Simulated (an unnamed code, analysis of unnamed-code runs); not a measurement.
## V_K centre in BaF2: hyperfine coupling, PBE

How near does this set-up come to the measured hyperfine coupling? Subject: V_K centre in BaF2. Set-up: PBE, 24-site cell, PBE lattice, 420 eV, k: the single point 1/4 1/4 1/4 then 2x2x2 shifted 0.5 0.5 0.5, SCF cut short. The model is a cell of 24 host atoms. The isotropic coupling follows from the spin density at the nucleus, the nuclear g-factor and the total spin.

What was measured. 19F of the F2- molecule, contact part, printed as 269 G: 753.9 MHz, by EPR (spin resonance) (quoted in “Geometry and charge distribution of H centres in the fluorite structure”, 1981, S Parker, K S Song, C R A Catlow and A M Stoneham, quoting earlier work (1974)). The runs below try to reproduce this.

Program: the unnamed code. Level of theory: plane-wave PAW DFT, PBE; relaxation of all atoms of a defect supercell. Results are calculated unless marked as measured.

**1. The starting structure**

The cell holds 24 atoms: 8 Ba and 16 F. Its edges and angles: a = 8.833 Å, b = 8.833 Å, c = 8.833 Å, α = 60.0°, β = 60.0°, γ = 60.0°. It derives from BaF2 (space group Fm-3m). Nearest the centre at fractional (0.250, 0.250, 0.500): F5 at 0.99 Å, F3 at 0.99 Å, Ba16 at 2.21 Å, Ba10 at 2.21 Å, F18 at 3.49 Å, F11 at 3.49 Å, F17 at 3.49 Å, F12 at 3.49 Å. The cell carries charge +1.

The host's primitive cell comes from a first run (plane-wave PAW DFT, PBE; relaxation of the host's cell and atoms): vectors of 4.417, 4.417 and 4.417 Å. That is 20.31 Å³ an atom, 2.2 % over the diffraction cell's volume. The supercell is built on it.

**2. Relaxation, charge +1**

Every later number rests on the structure around the defect, so the atoms are relaxed at the host's lattice first.

Contents of relax/input.yaml:

```yaml
relax:
  f_tol: 0.02
  max_steps: 80
  escape_saddle: false
crystal:
  lattice:
    - [0.0, 6.24599127, 6.24599127]
    - [6.24599127, 0.0, 6.24599127]
    - [6.24599127, 6.24599127, 0.0]
  atoms:
    - { symbol: Ba, position: [0.0, 0.0, 0.0] }
    - { symbol: F, position: [0.125, 0.125, 0.125] }
    - { symbol: F, position: [0.328970477, 0.328970477, 0.421029523] }
    - { symbol: Ba, position: [0.0, 0.0, 0.5] }
    - { symbol: F, position: [0.171029523, 0.171029523, 0.578970477] }
    - { symbol: F, position: [0.375, 0.375, 0.875] }
    - { symbol: Ba, position: [0.0, 0.5, 0.0] }
    - { symbol: F, position: [0.125, 0.625, 0.125] }
    - { symbol: F, position: [0.375, 0.875, 0.375] }
    - { symbol: Ba, position: [0.0, 0.5, 0.5] }
    - { symbol: F, position: [0.125, 0.625, 0.625] }
    - { symbol: F, position: [0.375, 0.875, 0.875] }
    - { symbol: Ba, position: [0.5, 0.0, 0.0] }
    - { symbol: F, position: [0.625, 0.125, 0.125] }
    - { symbol: F, position: [0.875, 0.375, 0.375] }
    - { symbol: Ba, position: [0.5, 0.0, 0.5] }
    - { symbol: F, position: [0.625, 0.125, 0.625] }
    - { symbol: F, position: [0.875, 0.375, 0.875] }
    - { symbol: Ba, position: [0.5, 0.5, 0.0] }
    - { symbol: F, position: [0.625, 0.625, 0.125] }
    - { symbol: F, position: [0.875, 0.875, 0.375] }
    - { symbol: Ba, position: [0.5, 0.5, 0.5] }
    - { symbol: F, position: [0.625, 0.625, 0.625] }
    - { symbol: F, position: [0.875, 0.875, 0.875] }
total_charge: 1
basis:
  ecutwfc: 420
  xc_grid: 2
hamiltonian:
  xc: pbe
kpoints:
  mp_grid: { grid: [1, 1, 1], shift: [0.25, 0.25, 0.25] }
magnetization:
  spin_polarized: true
  initial_magnetization: 1
  spin_locking: { lock_magnetization: hard }
scf:
  occupations: { method: fermi_dirac, width: 0.01 }
  max_iter: 3
output:
  forces: true
checkpoint:
  write: "../relax.run"
  compress: false
  write_wavefunctions: true
  write_every: 100000
```

Command:

```console
dft run input.yaml --threads 2 --pin off --max-ram 3768MiB --backend cpu --events-out ev --progress --plain --runs-dir out
```

Numbers of over 12 decimals in the logs are rounded to 6 here.

The log of the run:

```text
[... repeated set-up lines and file paths are left out, and long positions are rounded to six places ...]
Engine: dft, x86_64-unknown-linux-gnu
Pseudopotentials: kind: paw
Pseudopotential: Ba, paw, valence charge 10, recommended cutoff 420 eV (normal), Ba.paw
Pseudopotential: F, paw, valence charge 7, recommended cutoff 420 eV (normal), F.paw
Functional definition: PBE
  parameter kappa = 0.804
  parameter beta = 0.066725
  exchange = pbe_x(kappa = kappa, mu = beta*pi^2/3)
  correlation = pbe_c(beta = beta)
Crystal: 24 atoms, lattice volume = 487.342 Å³
Basis set: ecut = 420 eV, 9505 PW (Γ), exchange–correlation on 120×120×120 points (8 copies of the dense FFT grid, shifted against one another)
Bands: 120, of which v1, the nominal top of the filled ones, is band 96 counted from 1 (95 counted from 0)
Symmetry: 4 space group operations
k-points: 1
Non-local potential: Ba, projectors of the file, l = 0: 3, l = 1: 2, l = 2: 2, l = 3: 2
Non-local potential: F, projectors of the file, l = 0: 2, l = 1: 2, l = 2: 1
PAW form: soft (Blöchl's): semilocal exchange-correlation on the pseudo side does not see the compensation charge
PAW one-centre angular grid: Ba, 194 points (default); XC on 64 Gauss nodes
PAW one-centre angular grid: F, 110 points (default); XC on 64 Gauss nodes
Initial density: superposition of atomic densities (chi_scale 0.1, normalization cell, long waves kept (reshape's long-wave potential 0.06 eV rms))
Starting moments: Σ|m| = 1 μB on 24 of 24 sites
Initial wavefunctions: pseudopotential atomic-orbital guess
Functional: x = pbe(κ = 0.804, μ = 0.219515), c = pbe(β = 0.066725)
SCF iter   1: F=—  HF=-60602.557589 eV  |F-HF|=—  |Δ(HF+E_count)|=         —  Δρ=6.89e-2 (↑6.14e-2 ↓6.89e-2)  dr2=7.78e1  dr2_m=7.58e-1  M=1.000 μB ∫|m|=1.092 μB  β_m=0.30  ethr=3.10e-3  ⟨swp⟩=1.0  Hψ=1555  notcnv=0
preconditioner: auto → Resta (q_TF=auto, 2.334 Å⁻¹)  ε∞=3.8  [insulator: Δε(μ)=1.183 eV  Ē_g=13.258 eV  σ=0.010 eV  W_gap=1.00  n_scr=112 (ndim 8)  ℏωp=22.3 eV  f_vac=0.000  D(μ)=0.00/eV (n_scr^D=0)  ε∞_Penn≈3.8]
spin=Collinear: Resta preconditioning applied to the charge; magnetization (m = ρ↑ − ρ↓) channel mixes plain (no charge-response kernel on spin).
SCF iter   2: F=—  HF=-60585.406788 eV  |F-HF|=—  |Δ(HF+E_count)|=    1.72e1  Δρ=2.61e-2 (↑1.85e-2 ↓2.61e-2)  dr2=1.43e1  dr2_m=5.90e-1  M=1.000 μB ∫|m|=1.078 μB  β_m=0.37  ethr=3.10e-3  ⟨swp⟩=1.0  Hψ=1050  notcnv=0
SCF iter   3: F=—  HF=-60581.973918 eV  |F-HF|=—  |Δ(HF+E_count)|=    3.43e0  Δρ=2.27e-2 (↑1.14e-2 ↓2.27e-2)  dr2=6.80e0  dr2_m=2.87e-1  M=1.000 μB ∫|m|=1.051 μB  β_m=0.50  ethr=3.10e-3  ⟨swp⟩=1.0  Hψ=643  notcnv=0
Error: did not converge after 3 iterations: dr2 = 6.80e0 (threshold 1.00e-5), under the density mixer `msr1`, which `scf.mixing.algorithm: auto` chose by the deck's other keys (type `scf.mixing.algorithm: msr1` to keep it); [...]
```

Wall time 1.4 s (2 threads of AMD EPYC 9R45, shared host); peak memory 0.88 GiB.

The run stopped without converging, so none of its numbers is a property of the system.

The program's message: “Error: did not converge after 3 iterations: dr2 = 6.80e0 (threshold 1.00e-5), under the density mixer `msr1`, which `scf.mixing.algorithm: auto` chose by the deck's other keys (type `scf.mixing.algori …”

**3. Outcome**

The hyperfine coupling was not obtained, because the step “relaxation, charge +1” did not converge; the cause lies in the set-up: too few SCF iterations.

[Logs are printed without paths, hosts, clocks, repeated set-up lines and the standing remarks that a program may print on its own settings, such as how far it seeks lower states.]

[Hosts, paths, dates, database ids (printed as entryN), source tags and the programs' standing remarks are cut or masked in the printed files.]

[For some hosts the program warned that the k-mesh of the response run may be too coarse for force constants and the static dielectric constant; such warnings are not shown here.]
